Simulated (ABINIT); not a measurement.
# Li2O (Fm-3m): G0W0 in ABINIT against the wavefunction cutoff in GW, part 2 of 2

How does the gap of Li2O (Fm-3m) converge in the wavefunction cutoff in GW?

ABINIT 10.8.3; LDA and many-body steps on it, plane waves. Known limits of the many-body steps: not at the basis limit; coarse k mesh.

So far. Step 2 (Screening, 4×4×4 mesh, 24 bands, screening to 130.6 eV): Local fields lower ε∞ by 8 %. On a Γ-centred mesh this coarse the value itself is usually too large, while a short band sum pulls it down. Step 5 (18 Ha): The gap on the mesh goes from 4.84 eV to 7.20 eV, a correction of +2.36 eV.

### 6. Screening, 4×4×4 mesh, 24 bands, screening to 130.6 eV

This step: RPA screening on LDA, plane waves, norm-conserving pseudopotentials.

The input, run.abi:

```
acell 3*1.0 Angstrom
rprim 
  0.000000000000 2.305000000000 2.305000000000
  2.305000000000 0.000000000000 2.305000000000
  2.305000000000 2.305000000000 0.000000000000
ntypat 2
znucl 3 8
natom 3
typat 1 1 2
xred 
  0.250000000000 0.250000000000 0.250000000000
  0.750000000000 0.750000000000 0.750000000000
  0.000000000000 0.000000000000 0.000000000000
pp_dirpath "pseudos"
pseudos "Li.upf, O.upf"
ecut 36
ngkpt 4 4 4
nshiftk 1
shiftk 0 0 0
kptopt 1
chksymbreak 0
istwfk *1
occopt 1
irdwfk 1
optdriver 3
nband 24
ecuteps 4.8
inclvkb 2
awtr 1
symchi 1
ecutwfn 27
indata_prefix "in"
outdata_prefix "out"
tmpdata_prefix "tmp"
```

Launch:

```sh
OMP_NUM_THREADS=1 mpirun -n 4 abinit run.abi > log
```

Output:

```text
.Version 10.8.3 of ABINIT. v10.8.2 released Aug 2026.

 Symmetries : space group Fm -3 m (#225); Bravais cF (face-center cubic)
[... echo of the input left out ...]
== DATASET  1 ==================================================================
-   mpi_nproc: 4, omp_nthreads: 1 (-1 if OMP is not activated)

--- !DatasetInfo
iteration_state: {dtset: 1, }
dimensions: {natom: 3, nkpt: 8, mband: 24, nsppol: 1, nspinor: 1, nspden: 1, mpw: 1124, }
cutoff_energies: {ecut:  27.0, pawecutdg:  -1.0, }
[...]
--------------------------------------------------------------------------------
[... chi0 elements left out ...]
 For q-point:  0.000010 0.000020 0.000030
  dielectric constant =   2.8214
  dielectric constant without local fields =   3.0546

  Average fulfillment of the sum rule on Im[epsilon] for q-point    1 :     31.95  [%]
[... wings left out ...]
  q-point number  2        q = ( 0.250000, 0.000000, 0.000000) [r.l.u.]
--------------------------------------------------------------------------------
[... chi0 elements left out ...]
  Average fulfillment of the sum rule on Im[epsilon] for q-point    2 :     55.36  [%]

 [... 6 further q-points ...]
```

The job ended after 1.8 s (4 MPI ranks of Intel Xeon 6975P-C (Granite Rapids), shared host; peak memory 0.08 GiB).

This step gave:

- ε∞ with local fields, on this mesh, along the program's q direction: 2.821
- the same without local fields: 3.055
- plasma frequency: 25.99 eV
- plane waves in the screening matrix: 65

### 7. 27 Ha

This step: G0W0 on LDA, plane waves, norm-conserving pseudopotentials.

run.abi: that of step 6 with these lines changed.

```diff
@@ -24,8 +24,17 @@
 irdwfk 1
-optdriver 3
+optdriver 4
 nband 24
+gwcalctyp 0
+ecutsigx 27
+symsigma 1
+nkptgw 2
+kptgw 
+  0.0000000000 0.0000000000 0.0000000000
+  0.5000000000 0.5000000000 0.0000000000
+bdgw 
+  4 10
+  5 9
 ecuteps 4.8
-inclvkb 2
-awtr 1
-symchi 1
+irdscr 1
+ppmodel 1
 ecutwfn 27
```

Output:

```text
.Version 10.8.3 of ABINIT. v10.8.2 released Aug 2026.

 Symmetries : space group Fm -3 m (#225); Bravais cF (face-center cubic)
[... echo of the input left out ...]
== DATASET  1 ==================================================================
-   mpi_nproc: 4, omp_nthreads: 1 (-1 if OMP is not activated)

--- !DatasetInfo
iteration_state: {dtset: 1, }
dimensions: {natom: 3, nkpt: 8, mband: 24, nsppol: 1, nspinor: 1, nspden: 1, mpw: 1124, }
cutoff_energies: {ecut:  27.0, pawecutdg:  -1.0, }
[...]
Band     E0 <VxcDFT>   SigX SigC(E0)      Z dSigC/dE  Sig(E)    E-E0       E
[...]
8  13.891 -12.975  -5.947  -3.973   0.815  -0.228 -10.486   2.488  16.380
        9  13.891 -12.975  -5.947  -3.973   0.815  -0.228 -10.486   2.488  16.380

== END DATASET(S) ==============================================================
================================================================================

 -outvars: echo values of variables after computation  --------
           etotal      0.0000000000E+00
            nband          24
             nkpt           8
          spgroup         225
 [... the other variables as echoed above ...]

 Calculation completed.
```

Run time: 1.8 s. Hardware: 4 MPI ranks; peak memory 0.1 GiB; 6.2 s of CPU time.

This step gave:

```
G0W0 gap on the points computed              : 7.252 eV
starting gap on the mesh                     : 4.840 eV
k of the valence top                         : 0, 0, 0
k of the conduction bottom                   : 0.5, 0.5, 0
least direct G0W0 gap on the computed points : 7.701 eV
```

Against the run before, the gap moves by +0.052 eV.

### 8. Screening, 4×4×4 mesh, 24 bands, screening to 130.6 eV

This step: RPA screening on LDA, plane waves, norm-conserving pseudopotentials.

run.abi: that of step 7 with these lines changed.

```diff
@@ -24,18 +24,8 @@
 irdwfk 1
-optdriver 4
+optdriver 3
 nband 24
-gwcalctyp 0
-ecutsigx 27
-symsigma 1
-nkptgw 2
-kptgw 
-  0.0000000000 0.0000000000 0.0000000000
-  0.5000000000 0.5000000000 0.0000000000
-bdgw 
-  4 10
-  5 9
 ecuteps 4.8
-irdscr 1
-ppmodel 1
-ecutwfn 27
+inclvkb 2
+awtr 1
+symchi 1
 indata_prefix "in"
```

Output:

```text
.Version 10.8.3 of ABINIT. v10.8.2 released Aug 2026.

 Symmetries : space group Fm -3 m (#225); Bravais cF (face-center cubic)
[... echo of the input left out ...]
== DATASET  1 ==================================================================
-   mpi_nproc: 4, omp_nthreads: 1 (-1 if OMP is not activated)

--- !DatasetInfo
iteration_state: {dtset: 1, }
dimensions: {natom: 3, nkpt: 8, mband: 24, nsppol: 1, nspinor: 1, nspden: 1, mpw: 1724, }
cutoff_energies: {ecut:  36.0, pawecutdg:  -1.0, }
[...]
--------------------------------------------------------------------------------
[... chi0 elements left out ...]
 For q-point:  0.000010 0.000020 0.000030
  dielectric constant =   2.8197
  dielectric constant without local fields =   3.0526

  Average fulfillment of the sum rule on Im[epsilon] for q-point    1 :     31.96  [%]
[... wings left out ...]
  q-point number  2        q = ( 0.250000, 0.000000, 0.000000) [r.l.u.]
--------------------------------------------------------------------------------
[... chi0 elements left out ...]
  Average fulfillment of the sum rule on Im[epsilon] for q-point    2 :     55.36  [%]

 [... 6 further q-points ...]
```

Run time: 2.8 s. Hardware: 4 MPI ranks; peak memory 0.1 GiB.

This step gave:

```
ε∞ with local fields, on this mesh, along the program's q direction : 2.820
the same without local fields                                       : 3.053
plasma frequency                                                    : 25.99 eV
plane waves in the screening matrix                                 : 65
```

### 9. 36 Ha

This step: G0W0 on LDA, plane waves, norm-conserving pseudopotentials.

run.abi: that of step 8 with these lines changed.

```diff
@@ -24,8 +24,17 @@
 irdwfk 1
-optdriver 3
+optdriver 4
 nband 24
+gwcalctyp 0
+ecutsigx 36
+symsigma 1
+nkptgw 2
+kptgw 
+  0.0000000000 0.0000000000 0.0000000000
+  0.5000000000 0.5000000000 0.0000000000
+bdgw 
+  4 10
+  5 9
 ecuteps 4.8
-inclvkb 2
-awtr 1
-symchi 1
+irdscr 1
+ppmodel 1
 indata_prefix "in"
```

Output:

```text
.Version 10.8.3 of ABINIT. v10.8.2 released Aug 2026.

 Symmetries : space group Fm -3 m (#225); Bravais cF (face-center cubic)
[... echo of the input left out ...]
== DATASET  1 ==================================================================
-   mpi_nproc: 4, omp_nthreads: 1 (-1 if OMP is not activated)

--- !DatasetInfo
iteration_state: {dtset: 1, }
dimensions: {natom: 3, nkpt: 8, mband: 24, nsppol: 1, nspinor: 1, nspden: 1, mpw: 1724, }
cutoff_energies: {ecut:  36.0, pawecutdg:  -1.0, }
[...]
Band     E0 <VxcDFT>   SigX SigC(E0)      Z dSigC/dE  Sig(E)    E-E0       E
[...]
8  13.891 -12.976  -5.959  -3.972   0.815  -0.227 -10.493   2.482  16.374
        9  13.891 -12.976  -5.959  -3.972   0.815  -0.227 -10.493   2.482  16.374

== END DATASET(S) ==============================================================
================================================================================

 -outvars: echo values of variables after computation  --------
           etotal      0.0000000000E+00
            nband          24
             nkpt           8
          spgroup         225
 [... the other variables as echoed above ...]

 Calculation completed.
```

It took 2.1 s on 4 MPI ranks; peak memory 0.12 GiB; 7.4 s of CPU time.

Numbers from this step:

| Quantity | Value |
| --- | --- |
| G0W0 gap on the points computed | 7.265 eV |
| starting gap on the mesh | 4.840 eV |
| k of the valence top | 0, 0, 0 |
| k of the conduction bottom | 0.5, 0.5, 0 |
| least direct G0W0 gap on the computed points | 7.712 eV |

Against the run before, the gap moves by +0.013 eV.

### 10. Side by side

Times are wall times on 4 MPI ranks of Intel Xeon 6975P-C (Granite Rapids), shared host, good to a factor of about two. A run's time includes the screening step that it read.

| run | mesh | bands | screening cutoff (eV) | DFT gap (eV) | gap on the mesh (eV) | direct (eV) | ε∞ used | time |
| --- | --- | --- | --- | --- | --- | --- | --- | --- |
| 10.8 Ha | 4×4×4 | 24 | 130.6 | 4.840 | 7.045 | 7.569 | 2.94 | 3.2 s |
| 18 Ha | 4×4×4 | 24 | 130.6 | 4.840 | 7.200 | 7.664 | 2.85 | 3.6 s |
| 27 Ha | 4×4×4 | 24 | 130.6 | 4.840 | 7.252 | 7.701 | 2.82 | 3.7 s |
| 36 Ha | 4×4×4 | 24 | 130.6 | 4.840 | 7.265 | 7.712 | 2.82 | 4.9 s |

### 11. Summary of results

- 10.8 Ha: 7.045 eV
- 18 Ha: 7.200 eV
- 27 Ha: 7.252 eV
- 36 Ha: 7.265 eV
- known limits: not at the basis limit; coarse k mesh

In words: The setting moved: wavefunction cutoff in GW. From 10.8 Ha to 36 Ha the gap moves by +0.22 eV. The last step still moves it by +0.013 eV. Bands and screening cutoff are coupled, so a series along one setting does not show full convergence. The exchange cutoff follows the wavefunction cutoff here. Bands and cutoff are finite, so the gap is not at the basis limit. The miss can reach some tenths of an eV and take either sign; the mesh is an error of its own. In the G0W0 runs levels were corrected at 2 k points alone, so a gap called «on the mesh» is the least over those, and an edge elsewhere would be missed. The 4×4×4 mesh is coarse for this cell, which bears on the long-range parts of exchange and screening.

[Paths, hosts, dates, memory and timing lines, banners, echoed tables and standing remarks are left out of the program output.]

[Logs are printed without paths, hosts, clocks, repeated set-up lines and the standing remarks that a program may print on its own settings, such as how far it seeks lower states.]

[Runs of the session that timed out or met a known fault of the program may be left out.]

[Hosts, paths, dates, database ids (printed as entryN), source tags and the programs' standing remarks are cut or masked in the printed files.]

[G0W0 gaps are taken among the corrected bands and points alone; a level outside them can change the order at an edge.]

[Where the unnamed code stands beside ABINIT at settings called matched, ABINIT's density can come from a denser mesh and the files from another edition; pairs whose starting gaps differed by over 0.03 eV were left out, so agreement reads better than it is.]
